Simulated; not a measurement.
# Preparing Na3ScF6 (P2_1/c) as a host crystal

Aim: the runs on the perfect crystal Na3ScF6 (P2_1/c) that a defect calculation needs first.

Main program and level: unnamed code; plane-wave PAW DFPT, PBEsol; dielectric tensors, Born charges and zone-centre modes of the host; PAW set soft_1, in the first sound run; inputs show where later runs differ.

## Step 1: The structure

Symmetry: P2_1/c, No. 14, monoclinic system. Conventional cell: a = 5.575 Å, b = 5.810 Å, c = 9.760 Å, α = 90.00°, β = 123.90°, γ = 90.00°. Nearest to Na lie 7 F at 2.30 to 2.75 Å. Nearest to Na lie 6 F at 2.22 to 2.34 Å. Nearest to Sc lie 6 F at 2.00 to 2.02 Å. F has 1 Sc at 2.02 Å and 3 Na at 2.31 to 2.56 Å nearest. Nearest to F lie 1 Sc at 2.00 Å and 4 Na at 2.22 to 2.75 Å. Nearest to F lie 1 Sc at 2.02 Å and 3 Na at 2.30 to 2.34 Å. Farther neighbours and most contacts between anions are not listed.

## Step 2: Dielectric tensors of the host

The response to a uniform electric field gives the electronic dielectric tensor.

Input file eps/input.yaml:

```yaml
crystal:
  lattice:
    - [5.5745903132, 0.0, -0.0111476018]
    - [0.0, 5.8100395466, 0.0]
    - [-5.427540693, 0.0, 8.112055115]
  atoms:
    - { symbol: Na, position: [0.2773559997, 0.4445120213, 0.2607562861] }
    - { symbol: Na, position: [0.7226440003, 0.9445120213, 0.2392437139] }
    - { symbol: Na, position: [0.7226440003, 0.5554879787, 0.7392437139] }
    - { symbol: Na, position: [0.2773559997, 0.0554879787, 0.7607562861] }
    - { symbol: Na, position: [0.5, 0.5, 0.0] }
    - { symbol: Na, position: [0.5, 0.0, 0.5] }
    - { symbol: Sc, position: [0.0, 0.5, 0.5] }
    - { symbol: Sc, position: [0.0, 0.0, 0.0] }
    - { symbol: F, position: [0.2511059054, 0.7841567655, 0.5803539239] }
    - { symbol: F, position: [0.7488940946, 0.2841567655, 0.9196460761] }
    - { symbol: F, position: [0.7488940946, 0.2158432345, 0.4196460761] }
    - { symbol: F, position: [0.2511059054, 0.7158432345, 0.0803539239] }
    - { symbol: F, position: [0.6512924426, 0.6787393305, 0.4475864192] }
    - { symbol: F, position: [0.3487075574, 0.1787393305, 0.0524135808] }
    - { symbol: F, position: [0.3487075574, 0.3212606695, 0.5524135808] }
    - { symbol: F, position: [0.6512924426, 0.8212606695, 0.9475864192] }
    - { symbol: F, position: [0.8955006219, 0.9308069528, 0.7702354708] }
    - { symbol: F, position: [0.1044993781, 0.4308069528, 0.7297645292] }
    - { symbol: F, position: [0.1044993781, 0.0691930472, 0.2297645292] }
    - { symbol: F, position: [0.8955006219, 0.5691930472, 0.2702354708] }
basis:
  ecutwfc: 420
hamiltonian:
  xc: pbesol
  pseudopotentials: { kind: paw, paw: { folder: soft_1 }, xc_functional: pbe }
kpoints:
  mp_grid: { grid: [5, 4, 3] }
scf:
  occupations: { method: fixed }
  max_iter: 100
phonons:
  method: dfpt
  dielectric: true
  rigid_motions: translations
```

Run with:

```console
> dft run input.yaml --threads 4 --pin off --max-ram 7536MiB --backend cpu --events-out ev --progress --plain --runs-dir out
```

Numbers of over 12 decimals in the logs are rounded to 6 here.

Log:

```text
[... repeated set-up lines and file paths are left out, and long positions are rounded to six places ...]
Engine: dft, x86_64-unknown-linux-gnu
Pseudopotentials: kind: paw
Pseudopotential: Na, paw, valence charge 9, recommended cutoff 420 eV (normal), soft_1/Na.paw
Pseudopotential: Sc, paw, valence charge 11, recommended cutoff 420 eV (normal), soft_1/Sc.paw
Pseudopotential: F, paw, valence charge 7, recommended cutoff 420 eV (normal), soft_1/F.paw
Functional definition: PBEsol
  exchange = pbesol_x
  correlation = pbesol_c
Crystal: 20 atoms, lattice volume = 262.386 Å³
Basis set: ecut = 420 eV, 5139 PW (Γ), exchange–correlation on 80×80×144 points (8 copies of the dense FFT grid, shifted against one another)
Bands: 100, of which v1, the nominal top of the filled ones, is band 80 counted from 1 (79 counted from 0)
Symmetry: 4 space group operations
k-points: 31 of 60 (irreducible under 1 space group operation, time reversal used)
Non-local potential: Na, projectors of the file, l = 0: 3, l = 1: 2, l = 2: 1
Non-local potential: Sc, projectors of the file, l = 0: 3, l = 1: 2, l = 2: 3, l = 3: 1
Non-local potential: F, projectors of the file, l = 0: 2, l = 1: 2, l = 2: 1
PAW form: soft (Blöchl's): semilocal exchange-correlation on the pseudo side does not see the compensation charge
PAW frozen core: Na, regenerated for the run's functional, and the local potential with it (the file was generated under x = pbe(κ = 0.804, μ = 0.219515), c = pbe(β = 0.066725))
PAW frozen core: Sc, regenerated for the run's functional, and the local potential with it (the file was generated under x = pbe(κ = 0.804, μ = 0.219515), c = pbe(β = 0.066725))
PAW frozen core: F, regenerated for the run's functional, and the local potential with it (the file was generated under x = pbe(κ = 0.804, μ = 0.219515), c = pbe(β = 0.066725))
PAW one-centre angular grid: Na, 110 points (default); XC on 64 Gauss nodes
PAW one-centre angular grid: Sc, 590 points (default); XC on 64 Gauss nodes
PAW one-centre angular grid: F, 110 points (default); XC on 64 Gauss nodes
Initial density: superposition of atomic densities (chi_scale 0.1, normalization cell, long waves kept (reshape's long-wave potential 0.02 eV rms))
Initial wavefunctions: pseudopotential atomic-orbital guess
Functional: x = pbesol(κ = 0.804, μ = 0.123457), c = pbesol(β = 0.046)
SCF iter   1: F=—  HF=-22734.130709 eV  |F-HF|=—  |Δ(HF+E_count)|=         —  Δρ=1.74e-1  dr2=6.46e1  ethr=3.10e-3  ⟨swp⟩=4.0  Hψ=8970  notcnv=0  defer=417
preconditioner: auto → Resta (q_TF=auto, 2.512 Å⁻¹)  ε∞=4.2  [insulator: Δε(μ)=3.476 eV  Ē_g=12.585 eV  n_scr=66 (ndim 8)  ℏωp=22.5 eV  f_vac=0.000  ε∞_Penn≈4.2]
SCF iter   2: F=—  HF=-22717.499556 eV  |F-HF|=—  |Δ(HF+E_count)|=    1.66e1  Δρ=6.66e-2  dr2=8.94e0  ethr=3.10e-3  ⟨swp⟩=3.8  Hψ=6672  notcnv=0  defer=425
SCF iter   3: F=—  HF=-22715.610611 eV  |F-HF|=—  |Δ(HF+E_count)|=    1.89e0  Δρ=2.56e-2  dr2=2.28e0  ethr=3.10e-3  ⟨swp⟩=2.9  Hψ=4961  notcnv=0  defer=414
SCF iter   4: F=—  HF=-22714.933494 eV  |F-HF|=—  |Δ(HF+E_count)|=   6.77e-1  Δρ=7.33e-3  dr2=1.93e-1  ethr=1.42e-3  ⟨swp⟩=2.0  Hψ=4892  notcnv=0  defer=430
SCF iter   5: F=—  HF=-22714.901825 eV  |F-HF|=—  |Δ(HF+E_count)|=   3.17e-2  Δρ=2.48e-3  dr2=1.61e-2  ethr=1.21e-4  ⟨swp⟩=2.0  Hψ=5376  notcnv=0  defer=429
SCF iter   6: F=—  HF=-22714.910679 eV  |F-HF|=—  |Δ(HF+E_count)|=   8.85e-3  Δρ=8.95e-4  dr2=1.67e-3  ethr=1.00e-5  ⟨swp⟩=2.0  Hψ=4050  notcnv=0  defer=557
SCF iter   7: F=—  HF=-22714.912095 eV  |F-HF|=—  |Δ(HF+E_count)|=   1.42e-3  Δρ=7.52e-4  dr2=8.85e-4  ethr=1.04e-6  ⟨swp⟩=2.1  Hψ=4809  notcnv=0  defer=558
SCF iter   8: F=—  HF=-22714.911970 eV  |F-HF|=—  |Δ(HF+E_count)|=   1.24e-4  Δρ=1.36e-4  dr2=4.72e-5  ethr=5.53e-7  ⟨swp⟩=2.2  Hψ=4579  notcnv=0  defer=428
SCF iter   9: F=—  HF=-22714.912018 eV  |F-HF|=—  |Δ(HF+E_count)|=   4.72e-5  Δρ=4.34e-5  dr2=5.31e-6  ethr=2.95e-8  ⟨swp⟩=2.0  Hψ=4991  notcnv=0  defer=415
SCF iter  10: F=—  HF=-22714.911807 eV  |F-HF|=—  |Δ(HF+E_count)|=   2.11e-4  Δρ=9.00e-6  dr2=2.25e-7  ethr=3.32e-9  ⟨swp⟩=2.0  Hψ=4865  notcnv=0  defer=412
SCF iter  11: F=—  HF=-22714.911807 eV  |F-HF|=—  |Δ(HF+E_count)|=   1.68e-7  Δρ=8.12e-6  dr2=1.04e-7  ethr=1.40e-10  ⟨swp⟩=2.0  Hψ=5053  notcnv=0  defer=412
SCF iter  12: F=—  HF=-22714.911807 eV  |F-HF|=—  |Δ(HF+E_count)|=   1.62e-8  Δρ=2.37e-6  dr2=1.06e-8  ethr=6.49e-11  ⟨swp⟩=2.0  Hψ=4743  notcnv=0  defer=412
SCF iter  13: F=—  HF=-22714.911807 eV  |F-HF|=—  |Δ(HF+E_count)|=   7.02e-9  Δρ=5.75e-7  dr2=6.89e-10  ethr=6.61e-12  ⟨swp⟩=2.0  Hψ=4739  notcnv=0  defer=412
SCF iter  14: F=-22714.911807 eV  HF=-22714.911807 eV  |F-HF|=8.00e-11  |Δ(HF+E_count)|=  6.33e-10  Δρ=1.30e-7  dr2=4.83e-11  ethr=1.00e-12  ⟨swp⟩=13.9  Hψ=19330  notcnv=0
SCF 1 converged in 14 iterations: F = -22714.911807 eV  dr2 = 4.83e-11
  greatest PAW one-centre occupation: 0.999 electrons in one spin orbital (limit 2), on the Na atom at site 5 (counted from 0), in its partial waves of l = 0
NSCF: frozen V_eff on 8 k-points
NSCF: frozen V_eff on 24 k-points
[...]
DFPT response loops at q = (0, 0, 0) (fractional): preconditioner auto → none (the input reference at scf.mixing.eps_inf says where Resta's filter doesn't serve); β = 0.50; Anderson in place of MSR1
DFPT response loops at Γ: preconditioner auto → none (the input reference at scf.mixing.eps_inf says where Resta's filter doesn't serve); β = 0.50; Broyden in place of MSR1
SCF converged after 14 iterations
Free energy (F): -22714.911807 eV
Harris-Foulkes:  -22714.911807 eV  (|F-HF|=8.00e-11)
Internal energy: -22714.911807 eV  (E = F + TS)
E sigma→0 (E₀):  -22714.911807 eV
Fermi energy:    0.832914 eV
--- Per-component energies (eV) ---
  E_band       = -2091.781445
  E_kinetic    = 3469.867004
  E_local      = -16962.305721  (includes V_loc(G=0)·N_el)
  E_nonlocal   = 3001.108626
  E_hartree    = 5935.290478
  E_xc         = -1307.167892
  E_vxc        = -1678.035257  (∫ρ·V_xc dr)
  E_paw        = -6006.644247  (= ΣΔE_a)
  E_vpaw       = -1793.005979  (= ΣTr[D̂ρ^β])
  E_aug_tail   = 0.008891  (compensation charges beyond the density's cutoff)
  E_ewald      = -10846.164471
  E_core_change = 1.095525  (= ΣΔE_core)
  E_smearing   = -0.000000  (= −TS)
  E_closure    = -0.000000  (closes the sum)
  Σ components = -22714.911807   (vs F -22714.911807, Δ=0.00e0)
--- Band table (eV; the first three rows and the last of 31) ---
  k-point 0: bands = ["-45.8851", "-45.8847", "-45.8843", "-45.8840", [... 92 left out ...] "13.3473", "13.6724", "14.0384", "14.0660"]
  k-point 1: bands = ["-45.8850", "-45.8848", "-45.8842", "-45.8841", [... 92 left out ...] "13.1139", "13.2836", "13.5472", "13.8794"]
  [... further k-points left out ...]
--- Phonons (Γ-DFPT): 18 representative perturbations + reference (Σ response iterations 123) ---
  k mesh reduced under 1 symmetry operation, with k and −k counted as one. Each operation leaves every solved perturbation unchanged. A smaller set is not considered because the run solves the response to a homogeneous field
  ASR residual: 5.897e-5 → 0.000e0 eV/Å²; symmetrization residual: 6.272e-6 eV/Å²
  ASR residual per site (eV/Å²): 5.90e-5 5.90e-5 5.90e-5 5.90e-5 2.54e-5 2.54e-5 3.37e-5 3.37e-5 2.63e-5 2.63e-5 2.63e-5 2.63e-5 2.61e-5 2.61e-5 2.61e-5 2.61e-5 1.42e-5 1.42e-5 1.42e-5 1.42e-5
  Γ frequencies (cm⁻¹): 0.00 0.00 0.00 20.29 52.42 56.16 77.98 80.96 99.93 111.27 117.09 125.02 125.44 131.99 134.60 137.98 138.69 139.33 150.52 150.93 157.43 169.10 170.52 185.52 188.42 189.07 189.51 199.48 199.55 203.71 208.53 218.63 220.09 229.98 238.34 [...]
  ε∞ (high-frequency dielectric tensor):
        2.075180    -0.000000     0.008530
       -0.000000     2.056324    -0.000000
        0.008530    -0.000000     2.065605
  ε⁰ (static dielectric tensor: ions relaxed, cell fixed):
       12.381272    -0.000000   -20.878590
       -0.000000     8.004116     0.000000
      -20.878590     0.000000    96.011503
  ε⁰ − ε∞ (ionic part):
       10.306092    -0.000000   -20.887120
       -0.000000     5.947792     0.000000
      -20.887120     0.000000    93.945898
  softest optical mode at Γ: 20.29 cm⁻¹; the repairs (sum rule, projections) moved no ω² at Γ by more than (2.51 cm⁻¹)²
  Born effective charges Z* (e; rows j = field, columns β = displacement):
    site 0:
         1.08540    0.00683    0.02959
         0.03675    1.07085    0.01384
        -0.01503    0.05766    1.07709
    site 1:
         1.08540   -0.00683    0.02959
        -0.03675    1.07085   -0.01384
        -0.01503   -0.05766    1.07709
    site 2:
         1.08540    0.00683    0.02959
         0.03675    1.07085    0.01384
        -0.01503    0.05766    1.07709
    site 3:
         1.08540   -0.00683    0.02959
        -0.03675    1.07085   -0.01384
        -0.01503   -0.05766    1.07709
    site 4:
         1.09656    0.04409   -0.06320
        -0.04834    1.13140    0.01514
         0.06509    0.04795    1.10801
    site 5:
         1.09656   -0.04409   -0.06320
         0.04834    1.13140   -0.01514
         0.06509   -0.04795    1.10801
    site 6:
         3.36366    0.04608    0.06670
         0.00234    3.23841   -0.04270
         0.02921    0.00935    3.27743
    site 7:
         3.36366   -0.04608    0.06670
        -0.00234    3.23841    0.04270
         0.02921   -0.00935    3.27743
    site 8:
        -1.01276   -0.31506   -0.14779
        -0.31403   -1.37888   -0.23812
        -0.14762   -0.23156   -0.90718
    site 9:
        -1.01276    0.31506   -0.14779
         0.31403   -1.37888    0.23812
        -0.14762    0.23156   -0.90718
    site 10:
        -1.01276   -0.31506   -0.14779
[...]
site 11:
[...]
site 12:
[...]
site 13:
[...]
site 14:
[...]
site 15:
[...]
site 16:
[...]
site 17:
[...]
site 18:
[...]
site 19:
[...]
Z* charge neutrality: 7.614e-5 e pre-enforcement
  k-mesh period / interband length: 23.2 Å / 0.88 Å = 26.52 at k = (0.0000, 0.0000, 0.0000), direct gap 6.979 eV — 14 or more, which is no proof of convergence
  optical modes at Γ without the LO–TO term, one row a degenerate level:
      ω (cm⁻¹)  modes    IR ((D/Å)²/amu)
[...]
optical modes at Γ + LO–TO along q̂ = [1.0000, 0.0000, 0.0000]:
      ω (cm⁻¹)  modes    IR ((D/Å)²/amu)
[...]
optical modes at Γ + LO–TO along q̂ = [0.0000, 1.0000, 0.0000]:
      ω (cm⁻¹)  modes    IR ((D/Å)²/amu)
[...]
optical modes at Γ + LO–TO along q̂ = [0.0000, 0.0000, 1.0000]:
      ω (cm⁻¹)  modes    IR ((D/Å)²/amu)
[...]
377.77      1             0.0000
        389.68      1             0.0000
        392.13      1             0.0000
        425.64      1             0.0000
        446.18      1            22.4459
        452.46      1            14.2812
        475.13      1             9.4769
        478.66      1             0.5264
        495.73      1             0.0000
        498.51      1             0.0000
        504.76      1             0.1013
        556.04      1            31.0853
```

It took 8 min on 4 threads of Intel Xeon 6975P-C (Granite Rapids), shared host; peak memory 5.1 GiB; 29 min of CPU time.

In the SCF lines HF is the Harris–Foulkes energy and dr2 the Hartree energy of the density residual, in eV; the loop may stop once dr2 is under the threshold and the program's other checks hold. Hψ counts applications of the Hamiltonian.

Electronic dielectric tensor:

```
2.08 0.00 0.01
0.00 2.06 0.00
0.01 0.00 2.07
```

Static dielectric tensor:

```
 12.38   0.00 -20.88
  0.00   8.00   0.00
-20.88   0.00  96.01
```

The principal values of the electronic dielectric tensor are 2.06, 2.06 and 2.08. The principal values of the static dielectric tensor are 7.46, 8.00 and 100.93.

## Step 3: Primitive cell on a dense mesh

A dense mesh gives the host's converged energy, against which the supercell's sampling is tested.

This step: plane-wave PAW DFT, PBEsol; single point of the host's primitive cell on a dense mesh; PAW set soft_1.

dense/input.yaml, as its differences from eps/input.yaml of step 2:

```diff
@@ -28,2 +28,3 @@
   ecutwfc: 420
+  xc_grid: 2
 hamiltonian:
@@ -32,9 +33,5 @@
 kpoints:
-  mp_grid: { grid: [5, 4, 3] }
+  mp_grid: { grid: [6, 5, 4] }
 scf:
-  occupations: { method: fixed }
-  max_iter: 100
-phonons:
-  method: dfpt
-  dielectric: true
-  rigid_motions: translations
+  occupations: { method: fermi_dirac, width: 0.01 }
+  max_iter: 80
```

Log:

```text
[...]
Crystal: 20 atoms, lattice volume = 262.386 Å³
Basis set: ecut = 420 eV, 5139 PW (Γ), exchange–correlation on 80×80×144 points (8 copies of the dense FFT grid, shifted against one another)
Bands: 100, of which v1, the nominal top of the filled ones, is band 80 counted from 1 (79 counted from 0)
Symmetry: 4 space group operations
[...]
k-points: 42 of 120
[...]
SCF iter   1: F=—  HF=-22734.130628 eV  |F-HF|=—  |Δ(HF+E_count)|=         —  Δρ=1.74e-1  dr2=6.46e1  ethr=3.10e-3  ⟨swp⟩=6.0  Hψ=13735  notcnv=0  defer=189
[...]
SCF iter   5: F=—  HF=-22714.910297 eV  |F-HF|=—  |Δ(HF+E_count)|=   2.31e-3  Δρ=1.93e-3  dr2=7.42e-3  ethr=4.15e-5  ⟨swp⟩=3.0  Hψ=8497  notcnv=0  defer=266
automatic band count: iteration 5 solves 93 bands in place of 100: the levels show a gap, and the empty bands left out lie too high to hold charge; the band table lists the bands solved (type scf.n_extra_bands for more)
SCF iter   6: F=—  HF=-22714.911771 eV  |F-HF|=—  |Δ(HF+E_count)|=   1.47e-3  Δρ=3.52e-4  dr2=2.71e-4  ethr=4.64e-6  ⟨swp⟩=2.4  Hψ=6494  notcnv=0  defer=266
[...]
SCF iter  10: F=-22714.911662 eV  HF=-22714.911662 eV  |F-HF|=9.39e-9  |Δ(HF+E_count)|=   1.15e-8  Δρ=2.94e-6  dr2=2.07e-8  ethr=1.64e-10  ⟨swp⟩=2.0  Hψ=7434  notcnv=0
SCF 1 converged in 10 iterations: F = -22714.911662 eV  dr2 = 2.07e-8
[...]
SCF converged after 10 iterations
Free energy (F): -22714.911662 eV
[...]
Internal energy: -22714.911662 eV  (E = F + TS)
E sigma→0 (E₀):  -22714.911662 eV
Fermi energy:    4.326646 eV
[...]
```

It took 7.6 s on 4 threads; peak memory 1.4 GiB.

## Step 4: Self-consistent run

This step: plane-wave PAW DFT, PBEsol; single point of the defect-free supercell, a test of its k-points; PAW set soft_1.

System of this step: Na3ScF6 (P2_1/c). Symmetry: P2_1/c, No. 14, monoclinic system. The conventional cell has a = 5.575 Å, b = 5.810 Å, c = 9.760 Å, α = 90.00°, β = 123.90°, γ = 90.00°. Nearest to Na lie 7 F at 2.30 to 2.75 Å. Nearest to Na lie 6 F at 2.22 to 2.34 Å. Nearest to Sc lie 6 F at 2.00 to 2.02 Å. Nearest to F lie 1 Sc at 2.02 Å and 3 Na at 2.31 to 2.56 Å. Nearest to F lie 1 Sc at 2.00 Å and 4 Na at 2.22 to 2.75 Å. Nearest to F lie 1 Sc at 2.02 Å and 3 Na at 2.30 to 2.34 Å. Farther neighbours and most contacts between anions are not listed.

Input file pristine.sampling/input.yaml:

```yaml
crystal:
  lattice:
    - [5.5745903132, 5.8100395466, -0.0111476018]
    - [-5.5745903132, 5.8100395466, 0.0111476018]
    - [-5.427540693, 0.0, 8.112055115]
  atoms:
    - { symbol: Na, position: [0.3609340105, 0.0835780108, 0.2607562861] }
    - { symbol: Na, position: [0.8609340105, 0.5835780108, 0.2607562861] }
    - { symbol: Na, position: [0.3335780108, 0.6109340105, 0.2392437139] }
    - { symbol: Na, position: [0.8335780108, 0.1109340105, 0.2392437139] }
    - { symbol: Na, position: [0.1390659895, 0.4164219892, 0.7392437139] }
    - { symbol: Na, position: [0.6390659895, 0.9164219892, 0.7392437139] }
    - { symbol: Na, position: [0.1664219892, 0.8890659895, 0.7607562861] }
    - { symbol: Na, position: [0.6664219892, 0.3890659895, 0.7607562861] }
    - { symbol: Na, position: [0.0, 0.5, 0.0] }
    - { symbol: Na, position: [0.5, 0.0, 0.0] }
    - { symbol: Na, position: [0.25, 0.75, 0.5] }
    - { symbol: Na, position: [0.75, 0.25, 0.5] }
    - { symbol: Sc, position: [0.25, 0.25, 0.5] }
    - { symbol: Sc, position: [0.75, 0.75, 0.5] }
    - { symbol: Sc, position: [0.0, 0.0, 0.0] }
    - { symbol: Sc, position: [0.5, 0.5, 0.0] }
    - { symbol: F, position: [0.0176313354, 0.76652543, 0.5803539239] }
    - { symbol: F, position: [0.5176313354, 0.26652543, 0.5803539239] }
    - { symbol: F, position: [0.01652543, 0.2676313354, 0.9196460761] }
    - { symbol: F, position: [0.51652543, 0.7676313354, 0.9196460761] }
    - { symbol: F, position: [0.4823686646, 0.73347457, 0.4196460761] }
    - { symbol: F, position: [0.9823686646, 0.23347457, 0.4196460761] }
    - { symbol: F, position: [0.48347457, 0.2323686646, 0.0803539239] }
    - { symbol: F, position: [0.98347457, 0.7323686646, 0.0803539239] }
    - { symbol: F, position: [0.1650158865, 0.5137234439, 0.4475864192] }
    - { symbol: F, position: [0.6650158865, 0.0137234439, 0.4475864192] }
    - { symbol: F, position: [0.2637234439, 0.9150158865, 0.0524135808] }
    - { symbol: F, position: [0.7637234439, 0.4150158865, 0.0524135808] }
    - { symbol: F, position: [0.3349841135, 0.9862765561, 0.5524135808] }
    - { symbol: F, position: [0.8349841135, 0.4862765561, 0.5524135808] }
    - { symbol: F, position: [0.2362765561, 0.5849841135, 0.9475864192] }
    - { symbol: F, position: [0.7362765561, 0.0849841135, 0.9475864192] }
    - { symbol: F, position: [0.4131537873, 0.5176531655, 0.7702354708] }
    - { symbol: F, position: [0.9131537873, 0.0176531655, 0.7702354708] }
    - { symbol: F, position: [0.2676531655, 0.1631537873, 0.7297645292] }
    - { symbol: F, position: [0.7676531655, 0.6631537873, 0.7297645292] }
    - { symbol: F, position: [0.0868462127, 0.9823468345, 0.2297645292] }
    - { symbol: F, position: [0.5868462127, 0.4823468345, 0.2297645292] }
    - { symbol: F, position: [0.2323468345, 0.3368462127, 0.2702354708] }
    - { symbol: F, position: [0.7323468345, 0.8368462127, 0.2702354708] }
basis:
  ecutwfc: 420
  xc_grid: 2
hamiltonian:
  xc: pbesol
  pseudopotentials: { kind: paw, paw: { folder: soft_1 }, xc_functional: pbe }
kpoints:
  mp_grid: { grid: [1, 1, 1], shift: [0.25, 0.25, 0.25] }
scf:
  occupations: { method: fermi_dirac, width: 0.01 }
  max_iter: 80
```

Log:

```text
[...]
Crystal: 40 atoms, lattice volume = 524.773 Å³
Basis set: ecut = 420 eV, 10279 PW (Γ), exchange–correlation on 108×108×144 points (8 copies of the dense FFT grid, shifted against one another)
Bands: 200, of which v1, the nominal top of the filled ones, is band 160 counted from 1 (159 counted from 0)
Symmetry: 4 space group operations
k-points: 1
[...]
SCF iter   1: F=—  HF=-45468.261337 eV  |F-HF|=—  |Δ(HF+E_count)|=         —  Δρ=1.74e-1  dr2=1.29e2  ethr=3.10e-3  ⟨swp⟩=6.0  Hψ=646  notcnv=0  defer=17
[...]
SCF iter  10: F=-45429.824287 eV  HF=-45429.824287 eV  |F-HF|=1.61e-8  |Δ(HF+E_count)|=  1.96e-10  Δρ=3.12e-6  dr2=4.78e-8  ethr=1.64e-10  ⟨swp⟩=2.0  Hψ=354  notcnv=0
SCF 1 converged in 10 iterations: F = -45429.824287 eV  dr2 = 4.78e-8
[...]
SCF converged after 10 iterations
Free energy (F): -45429.824287 eV
[...]
Internal energy: -45429.824287 eV  (E = F + TS)
E sigma→0 (E₀):  -45429.824287 eV
Fermi energy:    4.500425 eV
[...]
```

Wall time 1.6 s (4 threads); peak memory 0.88 GiB.

Numbers from this step:

```yaml
energy_over_dense_mesh: -2.41e-5 eV/atom
```

(Continued in part 2 of 2.)

[Logs are printed without paths, hosts, clocks, repeated set-up lines and the standing remarks that a program may print on its own settings, such as how far it seeks lower states.]

[Hosts, paths, dates, database ids (printed as entryN), source tags and the programs' standing remarks are cut or masked in the printed files.]

[Runs of the host that timed out are not shown.]

[For some hosts the program warned that the k-mesh of the response run may be too coarse for force constants and the static dielectric constant; such warnings are not always shown.]
